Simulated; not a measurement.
# The valence band of CsI as photoemission sees it, part 2 of 3

Wanted: projected DOS of CsI, weighted into photoemission and X-ray emission spectra, at several levels of theory.

DFT, PBE, plane-wave PAW, default files, scalar-relativistic (the session's first sound run).

So far. Step 2 (Self-consistent run, DOS and bands): At this level the gap is 3.89 eV on the path.

## 3. With spin–orbit coupling

This step: DFT, PBE, plane-wave PAW, default files, with spin-orbit coupling.

Spin–orbit coupling splits and shifts levels of heavy atoms, so the bands are solved again with spinors.

Contents of input.yaml:

```yaml
crystal:
  lattice:
    - [4.5667, 0.0, 0.0]
    - [0.0, 4.5667, 0.0]
    - [0.0, 0.0, 4.5667]
  atoms:
    - { symbol: Cs, position: [0.0, 0.0, 0.0] }
    - { symbol: I, position: [0.5, 0.5, 0.5] }
kpoints:
  mp_grid: { grid: [6, 6, 6] }
  band_path:
    path:
      - [[0.0, 0.0, 0.0], [0.0, 0.5, 0.0], [0.5, 0.5, 0.0], [0.0, 0.0, 0.0], [0.5, 0.5, 0.5], [0.0, 0.5, 0.0]]
      - [[0.5, 0.5, 0.5], [0.5, 0.5, 0.0]]
    npoints: 15
scf:
  occupations: { method: fermi_dirac, width: 0.02 }
  n_extra_bands: 16
hamiltonian:
  xc: pbe
  pseudopotentials: { kind: paw_fr }
output:
  forces: true
  stress: true
  dos:
    projected: true
    de: 0.05
    e_range: [-30, 12]
    nscf_kmesh: { grid: [10, 10, 10] }
    method: { smearing: { sigma: 0.08, scheme: gaussian } }
  fatbands: true
magnetization:
  noncollinear: true
  spin_orbit: true
```

Command:

```console
$ dft run input.yaml --threads 2 --pin off --max-ram 4096MiB --backend cpu --events-out ev --progress --plain --runs-dir out
```

Numbers of over 12 decimals in the logs are rounded to 6 here.

The log of the run:

```text
[...]
non-collinear run that drives no moment, with spin-orbit: no starting moment large enough to seed its density (crystal.atoms[].spin), no starting occupations that ask for one, no magnetisation constraint and no magnetic field, so the semilocal B_xc is pinned to zero
Crystal: 2 atoms, lattice volume = 95.237 Å³
Basis set: ecut = 420 eV, 1863 PW (Γ), exchange–correlation on 64×64×64 points (8 copies of the dense FFT grid, shifted against one another)
Bands: 42, of which v1, the nominal top of the filled ones, is band 26 counted from 1 (25 counted from 0)
Symmetry: 48 space group operations + 48 with time reversal
[...]
k-points: 20 of 216
Projection manifold: j_resolved (fully-relativistic pseudo-atomic orbitals)
[...]
SCF iter   1: F=—  HF=-13195.211514 eV  |F-HF|=—  |Δ(HF+E_count)|=         —  Δρ=3.46e-2  dr2=2.95e0  dr2_m=0.00e0 (ungated)  ethr=3.10e-3  |M|=0.00e0 ∫|m|=0.00e0 μB  |m|>n=0.0e0 m-floor=0.0e0 τ_xc=0.0e0  β_m=0.30  ⟨swp⟩=11.2  Hψ=2874  notcnv=0  defer=40
[...]
spin=Noncollinear: Resta preconditioning applied to the charge; magnetization (m_x, m_y, m_z) channels mix plain (no charge-response kernel on spin).
SCF iter   2: F=—  HF=-13194.410173 eV  |F-HF|=—  |Δ(HF+E_count)|=   8.01e-1  Δρ=1.97e-2  dr2=9.70e-1  dr2_m=0.00e0 (ungated)  ethr=3.10e-3  |M|=0.00e0 ∫|m|=0.00e0 μB  |m|>n=0.0e0 m-floor=0.0e0 τ_xc=0.0e0  β_m=0.49  ⟨swp⟩=3.6  Hψ=844  notcnv=0  defer=190
[...]
SCF iter   8: F=-13194.029235 eV  HF=-13194.029235 eV  |F-HF|=8.05e-9  |Δ(HF+E_count)|=   1.89e-7  Δρ=2.38e-6  dr2=7.37e-9  dr2_m=0.00e0 (ungated)  ethr=3.85e-10  |M|=0.00e0 ∫|m|=0.00e0 μB  |m|>n=0.0e0 m-floor=0.0e0 τ_xc=0.0e0  ⟨swp⟩=16.1  Hψ=2936  notcnv=0
SCF 1 converged in 8 iterations: F = -13194.029235 eV  dr2 = 7.37e-9
[...]
NSCF: frozen V_eff on 92 k-points
[...]
SCF converged after 8 iterations
Magnetization: |M| = 0.0000 μB,  M = (+0.0000, +0.0000, +0.0000) μB
Absolute magnetization: 0.0000 μB (∫|m|)
  site 0: m = (+0.0000, +0.0000, +0.0000) μB, |m| = 0.0000 μB  (R = 1.63 Å)
  site 1: m = (+0.0000, +0.0000, +0.0000) μB, |m| = 0.0000 μB  (R = 1.63 Å)
Free energy (F): -13194.029235 eV
[...]
Internal energy: -13194.029235 eV  (E = F + TS)
E sigma→0 (E₀):  -13194.029235 eV
Fermi energy:    6.058454 eV
[...]
--- Stress (GPa, compression-positive) ---
        0.758873       0.000000       0.000000
        0.000000       0.758873       0.000000
        0.000000       0.000000       0.758873
  P = ⅓ Tr σ = 0.7589 GPa (7.589 kbar)
--- Band table (eV; the first three rows and the last of 20) ---
  k-point 0: bands = [... 22 lower, 4.2261, 4.2261, 4.2261, 4.2261, 7.8710, 7.8710, 8.1745, 8.1745, ... 12 higher]
  k-point 1: bands = [... 22 lower, 3.9028, 3.9028, 4.1821, 4.1821, 8.3390, 8.3390, 8.4416, 8.4416, ... 12 higher]
  k-point 2: bands = [... 22 lower, 3.6005, 3.6005, 4.0912, 4.0912, 8.7935, 8.7935, 9.6085, 9.6085, ... 12 higher]
  k-point 19: bands = [... 22 lower, 2.9120, 2.9120, 2.9120, 2.9120, 10.8618, 10.8618, 11.3102, 11.3102, ... 12 higher]
```

Run time: 31 s. Hardware: 2 threads of Intel Xeon 6975P-C (Granite Rapids), shared host; peak memory 0.74 GiB.

Numbers from this step:

| Item | Value |
| --- | --- |
| free energy | -13194.0292 eV |
| Fermi energy | 6.058 eV |
| pressure | 0.7589 GPa |
| gap on the k-mesh | 3.645 eV |
| share of occupied states in no projected shell | 0.0049 of the occupied states in the window |
| gap on the path | 3.645 eV |
| least direct gap on the path | 3.645 eV |

The electronic bands at the labelled points (eV, zero at the valence-band maximum; v1 is the highest filled band, c1 the lowest empty one):

```tsv
point	v4	v3	v2	v1	c1	c2	c3	c4
Γ	0.00	0.00	0.00	0.00	3.65	3.65	3.95	3.95
0.47 of the way	-0.48	-0.48	-0.08	-0.08	4.27	4.27	4.64	4.64
X	-0.71	-0.71	-0.18	-0.18	4.96	4.96	6.24	6.24
0.47 of the way	-0.82	-0.82	-0.22	-0.22	4.78	4.78	5.36	5.36
M	-0.89	-0.89	-0.12	-0.12	4.01	4.01	4.69	4.69
0.53 of the way	-0.68	-0.68	-0.20	-0.20	4.74	4.74	4.95	4.95
Γ	0.00	0.00	0.00	0.00	3.65	3.65	3.95	3.95
0.53 of the way	-0.75	-0.75	-0.72	-0.72	5.77	5.77	5.83	5.83
R	-1.31	-1.31	-1.31	-1.31	6.64	6.64	7.08	7.08
0.47 of the way	-1.00	-1.00	-0.64	-0.64	5.27	5.27	5.63	5.63
X	-0.71	-0.71	-0.18	-0.18	4.96	4.96	6.24	6.24
jump to R	-1.31	-1.31	-1.31	-1.31	6.64	6.64	7.08	7.08
0.53 of the way	-1.09	-1.09	-0.76	-0.76	4.98	4.98	5.98	5.98
M	-0.89	-0.89	-0.12	-0.12	4.01	4.01	4.69	4.69
```

Of the projections kept (Cs s, Cs p, I s, I p, not projected), the largest for each band there; the rest of the weight can lie on other orbitals:

```tsv
point	v4	v3	v2	v1	c1	c2	c3	c4
Γ	I p 0.98	I p 0.98	I p 0.98	I p 0.98	Cs s 0.78	Cs s 0.78	not projected 1.00	not projected 1.00
X	I p 0.95	I p 0.95	I p 0.98	I p 0.98	not projected 1.00	not projected 1.00	not projected 1.00	not projected 1.00
M	I p 0.96	I p 0.96	I p 0.99	I p 0.99	Cs s 0.67	Cs s 0.67	not projected 1.00	not projected 1.00
Γ	I p 0.98	I p 0.98	I p 0.98	I p 0.98	Cs s 0.78	Cs s 0.78	not projected 1.00	not projected 1.00
R	I p 0.97	I p 0.97	I p 0.97	I p 0.97	not projected 1.00	not projected 1.00	not projected 1.00	not projected 1.00
X	I p 0.95	I p 0.95	I p 0.98	I p 0.98	not projected 1.00	not projected 1.00	not projected 1.00	not projected 1.00
```

Side by side:

```tsv
quantity	this run	base run	difference
gap on the path (eV)	3.6449	3.8896	-0.245
least direct gap on the path (eV)	3.6449	3.975	-0.330
gap on the k-mesh (eV)	3.6449	3.8896	-0.245
```

One result that differs is the least direct gap on the path, 3.64 eV against 3.98 eV.

## 4. A hybrid functional

This step: DFT, HSE06, plane-wave PAW, default files, scalar-relativistic.

Exact exchange corrects much of the semilocal gap error, at a far higher cost.

Contents of input.yaml:

```yaml
crystal:
  lattice:
    - [4.5667, 0.0, 0.0]
    - [0.0, 4.5667, 0.0]
    - [0.0, 0.0, 4.5667]
  atoms:
    - { symbol: Cs, position: [0.0, 0.0, 0.0] }
    - { symbol: I, position: [0.5, 0.5, 0.5] }
kpoints:
  mp_grid: { grid: [6, 6, 6] }
scf:
  occupations: { method: fermi_dirac, width: 0.02 }
  n_extra_bands: 8
hamiltonian:
  xc: hse06
  pseudopotentials: { kind: paw }
output:
  forces: true
  dos:
    projected: true
    de: 0.05
    e_range: [-30, 12]
    method: { smearing: { sigma: 0.15, scheme: gaussian } }
```

The log of the run:

```text
[...]
Crystal: 2 atoms, lattice volume = 95.237 Å³
Basis set: ecut = 420 eV, 1863 PW (Γ), exchange–correlation on 64×64×64 points (8 copies of the dense FFT grid, shifted against one another)
Bands: 21, of which v1, the nominal top of the filled ones, is band 13 counted from 1 (12 counted from 0)
Symmetry: 48 space group operations
[...]
k-points: 20 of 216
[...]
SCF iter   1: F=—  HF=-13186.738411 eV  |F-HF|=—  |Δ(HF+E_count)|=         —  Δρ=4.36e-4  dr2=1.91e-4  ethr=1.77e-3  ⟨swp⟩=2.0  Hψ=3230  notcnv=0
[...]
SCF iter   2: F=-13186.739066 eV  HF=-13186.738885 eV  |F-HF|=1.81e-4  |Δ(HF+E_count)|=   4.74e-4  Δρ=2.09e-4  dr2=2.87e-5  ethr=7.35e-7  ⟨swp⟩=5.0  Hψ=1417  notcnv=0  defer=11
SCF 1 stopped early in 2 iterations: F = -13186.739066 eV  dr2 = 2.87e-5
[...]
Exchange kernel: α = 0.2500, screened, ω = 0.2079 Å⁻¹, Wigner–Seitz truncation, v(0) = 1046.9151 eV·Å³, q-mesh 6×6×6, nearest image of the exchange supercell L = 27.40 Å, pair-density grid 20×20×20, without the augmentation charges, whose exchange is taken in its separable form by FFT convolution over the k-point mesh (sized by the pseudopotential files, 32×32×32 at the most), smooth part of the exact exchange by density-matrix convolution
Frozen-core exchange: fock
SCF iter   1: F=—  HF=-13196.553273 eV  |F-HF|=—  |Δ(HF+E_count)|=         —  Δρ=1.36e-3  dr2=2.83e-3  ethr=1.11e-6  ⟨swp⟩=9.1  Hψ=2269  notcnv=0
[...]
SCF iter   5: F=-13196.554754 eV  HF=-13196.554754 eV  |F-HF|=1.03e-7  |Δ(HF+E_count)|=   1.91e-5  Δρ=2.34e-5  dr2=3.33e-7  ethr=2.25e-8  ⟨swp⟩=4.0  Hψ=865  notcnv=0  defer=1
SCF 2 stopped early in 5 iterations: F = -13196.554754 eV  dr2 = 3.33e-7
hybrid outer 1: dexx = +2.237e-3 eV, tail = 6.50e-6 eV
[...]
Frozen-core exchange: fock
SCF iter   1: F=—  HF=-13196.554771 eV  |F-HF|=—  |Δ(HF+E_count)|=         —  Δρ=1.87e-5  dr2=3.99e-7  ethr=1.25e-7  ⟨swp⟩=6.3  Hψ=1221  notcnv=0
[...]
SCF iter   2: F=-13196.554771 eV  HF=-13196.554771 eV  |F-HF|=1.23e-8  |Δ(HF+E_count)|=   8.15e-8  Δρ=8.30e-6  dr2=3.54e-8  ethr=1.37e-9  ⟨swp⟩=4.0  Hψ=893  notcnv=0
SCF 3 converged in 2 iterations: F = -13196.554771 eV  dr2 = 3.54e-8
  Residual-converged pass: ⟨swp⟩=3.8  Hψ=929  notcnv=0  max |occ|·‖R‖ = 6.5e-6 eV (tolerance 6.7e-6 eV)  dr2=3.59e-8  dr2_onsite=3.39e-9  max |Δocc| = 0.0e0
hybrid outer 2: dexx = +8.860e-8 eV, tail = 8.00e-8 eV, Δε = 2.77e-3 eV (about 3.58e-4 eV left of the loop's levels)
hybrid SCF converged: 2 outer / 7 inner (+2 warm-up), last move |dexx| = 8.86e-8 eV, tail = 8.00e-8 eV
Stability not checked: this state was not tested for a lower state beside it, because the functional holds exact exchange (a hybrid, or Hartree-Fock), whose exchange loop this test does not read (fock_operator; see scf.lower_state_search)
Free energy (F): -13196.554771 eV
Frozen-core exchange: fock
[...]
Internal energy: -13196.554771 eV  (E = F + TS)
E sigma→0 (E₀):  -13196.554771 eV
Fermi energy:    5.753283 eV
[...]
--- Band table (eV; the first three rows and the last of 20) ---
  k-point 0: bands = [... 9 lower, -4.2283, 3.2032, 3.2032, 3.2032, 8.1853, 8.4433, 8.4433, 12.2741, ... 4 higher]
  k-point 1: bands = [... 9 lower, -4.2107, 2.7233, 3.1666, 3.1666, 8.6195, 8.7550, 9.0888, 12.1686, ... 4 higher]
  k-point 2: bands = [... 9 lower, -4.1750, 1.9686, 3.0910, 3.0910, 9.1103, 9.9519, 10.4616, 11.8367, ... 4 higher]
  k-point 19: bands = [... 9 lower, -4.4849, 1.9086, 1.9086, 1.9086, 11.5049, 11.5049, 11.5049, 12.3732, ... 4 higher]
```

The job ended after 23 s (2 threads; peak memory 3.5 GiB; 44 s of CPU time).

Numbers from this step:

```yaml
free_energy: -13196.5548 eV
fermi_energy: 5.753 eV
gap_on_the_k_mesh: 4.890 eV
share_of_occupied_states_in_no_projected_shell: 0.0042 of the occupied states in the window
```

Side by side:

```tsv
quantity	this run	base run	difference
gap on the k-mesh (eV)	4.8897	3.8896	1.00
```

The two runs differ clearly in the gap on the k-mesh: 4.89 eV against 3.89 eV.

## 5. With LDA

This step: DFT, LDA, plane-wave PAW, default files, scalar-relativistic.

The run is repeated with LDA on the same cell, to see how much the levels hang on the functional.

input.yaml, the sections that differ from step 4:

```yaml
kpoints:
  mp_grid: { grid: [6, 6, 6] }
  band_path:
    path:
      - [[0.0, 0.0, 0.0], [0.0, 0.5, 0.0], [0.5, 0.5, 0.0], [0.0, 0.0, 0.0], [0.5, 0.5, 0.5], [0.0, 0.5, 0.0]]
      - [[0.5, 0.5, 0.5], [0.5, 0.5, 0.0]]
    npoints: 15
hamiltonian:
  xc: lda
  pseudopotentials: { kind: paw }
output:
  forces: true
  stress: true
  dos:
    projected: true
    de: 0.05
    e_range: [-30, 12]
    nscf_kmesh: { grid: [10, 10, 10] }
  fatbands: true
# crystal, scf: as in step 4
```

The log of the run:

```text
[...]
Crystal: 2 atoms, lattice volume = 95.237 Å³
Basis set: ecut = 420 eV, 1863 PW (Γ)
Bands: 21, of which v1, the nominal top of the filled ones, is band 13 counted from 1 (12 counted from 0)
Symmetry: 48 space group operations
[...]
k-points: 20 of 216
[...]
SCF iter   1: F=—  HF=-12863.856290 eV  |F-HF|=—  |Δ(HF+E_count)|=         —  Δρ=3.59e-3  dr2=7.07e-3  ethr=1.77e-3  ⟨swp⟩=9.0  Hψ=2579  notcnv=0  defer=1
[...]
SCF iter   6: F=-12863.855259 eV  HF=-12863.855259 eV  |F-HF|=1.77e-9  |Δ(HF+E_count)|=   5.93e-8  Δρ=1.38e-6  dr2=1.77e-9  ethr=3.08e-10  ⟨swp⟩=8.5  Hψ=2211  notcnv=0
SCF 1 converged in 6 iterations: F = -12863.855259 eV  dr2 = 1.77e-9
[...]
SCF converged after 6 iterations
Free energy (F): -12863.855259 eV
[...]
Internal energy: -12863.855259 eV  (E = F + TS)
E sigma→0 (E₀):  -12863.855259 eV
Fermi energy:    5.476068 eV
[...]
--- Stress (GPa, compression-positive) ---
       -1.407225       0.000000       0.000000
        0.000000      -1.407225       0.000000
        0.000000       0.000000      -1.407225
  P = ⅓ Tr σ = -1.4072 GPa (-14.072 kbar)
--- Band table (eV; the first three rows and the last of 20) ---
  k-point 0: bands = [... 9 lower, -3.3240, 3.6107, 3.6107, 3.6107, 7.2283, 7.6886, 7.6886, 11.4179, ... 4 higher]
  k-point 1: bands = [... 9 lower, -3.3074, 3.1115, 3.5724, 3.5724, 7.8343, 7.8529, 8.2997, 11.3057, ... 4 higher]
  k-point 2: bands = [... 9 lower, -3.2736, 2.3788, 3.4930, 3.4930, 8.3054, 9.0393, 9.6001, 11.0169, ... 4 higher]
  k-point 19: bands = [... 9 lower, -3.5906, 2.3588, 2.3588, 2.3588, 10.6713, 10.6713, 10.6713, 11.4482, ... 4 higher]
```

It took 2.9 s on 2 threads; peak memory 0.43 GiB.

Numbers from this step:

```yaml
free_energy: -12863.8553 eV
fermi_energy: 5.476 eV
pressure: -1.407 GPa
gap_on_the_k_mesh: 3.530 eV
share_of_occupied_states_in_no_projected_shell: 0.0054 of the occupied states in the window
gap_on_the_path: 3.53 eV
least_direct_gap_on_the_path: 3.618 eV
```

The electronic bands at the labelled points (eV, zero at the valence-band maximum; v1 is the highest filled band, c1 the lowest empty one):

```tsv
point	v4	v3	v2	v1	c1	c2	c3	c4
Γ	-7.02	-0.09	-0.09	-0.09	3.53	3.99	3.99	7.72
0.47 of the way	-6.99	-0.91	-0.16	-0.16	4.31	4.58	5.11	7.57
X	-6.96	-1.62	-0.25	-0.25	5.00	6.24	6.51	6.58
0.47 of the way	-6.94	-1.29	-0.56	-0.14	4.80	5.41	6.59	6.76
M	-6.91	-0.87	-0.87	0.00	4.01	4.74	5.99	5.99
0.53 of the way	-6.97	-0.95	-0.52	-0.15	4.79	4.92	5.68	6.73
Γ	-7.02	-0.09	-0.09	-0.09	3.53	3.99	3.99	7.72
0.53 of the way	-7.12	-0.77	-0.77	-0.75	5.88	5.89	5.89	6.14
R	-7.29	-1.34	-1.34	-1.34	6.97	6.97	6.97	7.75
0.47 of the way	-7.14	-1.15	-0.91	-0.56	5.30	5.72	5.87	7.28
X	-6.96	-1.62	-0.25	-0.25	5.00	6.24	6.51	6.58
jump to R	-7.29	-1.34	-1.34	-1.34	6.97	6.97	6.97	7.75
0.53 of the way	-7.09	-1.08	-1.08	-0.70	5.00	6.07	6.26	6.26
M	-6.91	-0.87	-0.87	0.00	4.01	4.74	5.99	5.99
```

Of the projections kept (Cs s, Cs p, I s, I p, not projected), the largest for each band there; the rest of the weight can lie on other orbitals:

```tsv
point	v4	v3	v2	v1	c1	c2	c3	c4
Γ	Cs p 0.98	I p 0.98	I p 0.98	I p 0.98	Cs s 0.79	not projected 1.00	not projected 1.00	not projected 1.00
X	Cs p 1.00	I p 0.75	I p 0.98	I p 0.98	not projected 1.00	not projected 1.00	Cs s 0.57	not projected 1.00
M	Cs p 1.00	I p 0.95	I p 0.95	I p 1.00	Cs s 0.68	not projected 1.00	not projected 1.00	not projected 1.00
Γ	Cs p 0.98	I p 0.98	I p 0.98	I p 0.98	Cs s 0.79	not projected 1.00	not projected 1.00	not projected 1.00
R	Cs p 1.00	I p 0.97	I p 0.97	I p 0.97	not projected 1.00	not projected 1.00	not projected 1.00	not projected 0.97
X	Cs p 1.00	I p 0.75	I p 0.98	I p 0.98	not projected 1.00	not projected 1.00	Cs s 0.57	not projected 1.00
```

The electronic bands as a text plot (rows in eV, shown from -8.0 to 6.0 only):

```
    5.7 |    ++   ++         +          +++++     ++++++    + +
    5.1 |   ++ ++++++++   +++++       ++           +++++++   + +
    4.5 |  ++++     ++ ++++++++++   ++                        + +
    4.0 |+++          ++++     ++++++                          ++
    3.4 |+                       +++
    2.8 |
    2.2 |
    1.6 |
    1.0 |
    0.5 |
   -0.1 |******************************              *****     **
   -0.7 |  **      *************    ********      *****     *****
   -1.3 |    ***  ****    ***             *************** ****
   -1.9 |       **                                       *
   -2.5 |
   -3.0 |
   -3.6 |
   -4.2 |
   -4.8 |
   -5.4 |
   -6.0 |
   -6.5 |
   -7.1 |********************************************************
   -7.7 |
         Γ      X      M          Γ            R        X|R     M
```

This run's widths, added to any smearing of the DOS itself: Gaussian 0.15 eV, Lorentzian 0.05 eV plus 0.05 an eV of depth. The intensity by binding energy, zero at the valence-band maximum; values in % of the maximum within 13 eV:

```tsv
binding energy (eV)	21.2 eV	60 eV	1486.7 eV	8047.8 eV
-1	0.288	0.363	0.396	0.402
0	7.55	8.94	10.4	9.76
1	32.2	38.8	44.9	42.3
2	0.699	0.860	0.940	0.940
3	0.449	0.547	0.556	0.593
4	0.632	0.735	0.728	0.782
5	1.28	1.41	1.39	1.46
6	4.46	4.62	4.59	4.69
7	88.1	88.0	88.0	88.0
8	8.09	8.55	8.46	8.73
9	1.68	2.84	2.59	3.27
10	-	7.00	5.59	9.30
11	-	17.6	13.7	23.8
12	-	2.06	1.67	2.75
13	-	0.861	0.725	1.15
14	-	0.564	0.491	0.774
15	-	0.482	0.431	0.694
16	-	0.516	0.471	0.784
17	-	0.690	0.639	1.10
18	-	1.20	1.12	1.97
19	-	3.09	2.89	5.17
20	-	15.4	14.5	26.0
21	-	9.33	8.76	15.7
```

Spectra as before, but with a recipe of its own (widths, and in some runs the light), which changes peak heights and what is resolved: Gaussian 0.15 eV, Lorentzian 0.05 eV plus 0.05 times the binding energy, linear light, analyser at 0°, Fermi edge at 300 K; some photon energies differ too.

The two runs compared:

```tsv
quantity	this run	base run	difference
gap on the path (eV)	3.53	3.8896	-0.360
least direct gap on the path (eV)	3.6176	3.975	-0.357
gap on the k-mesh (eV)	3.5300	3.8896	-0.360
```

The two runs differ clearly in the gap on the k-mesh: 3.53 eV against 3.89 eV.

At this level the gap is 3.53 eV on the path.

[end of part 2 of 3]

[Logs are printed without paths, hosts, clocks, repeated set-up lines and the standing remarks that a program may print on its own settings, such as how far it seeks lower states.]

[Hosts, paths, dates, database ids (printed as entryN), source tags and the programs' standing remarks are cut or masked in the printed files.]

[Maps of the electrostatic potential energy from the program leave out the sawtooth potential of an applied field or a dipole correction, so their vacuum need not be flat; work functions include it.]

[Peak lists hold at most the 14 tallest peaks of each spectrum; further lines can be left out.]
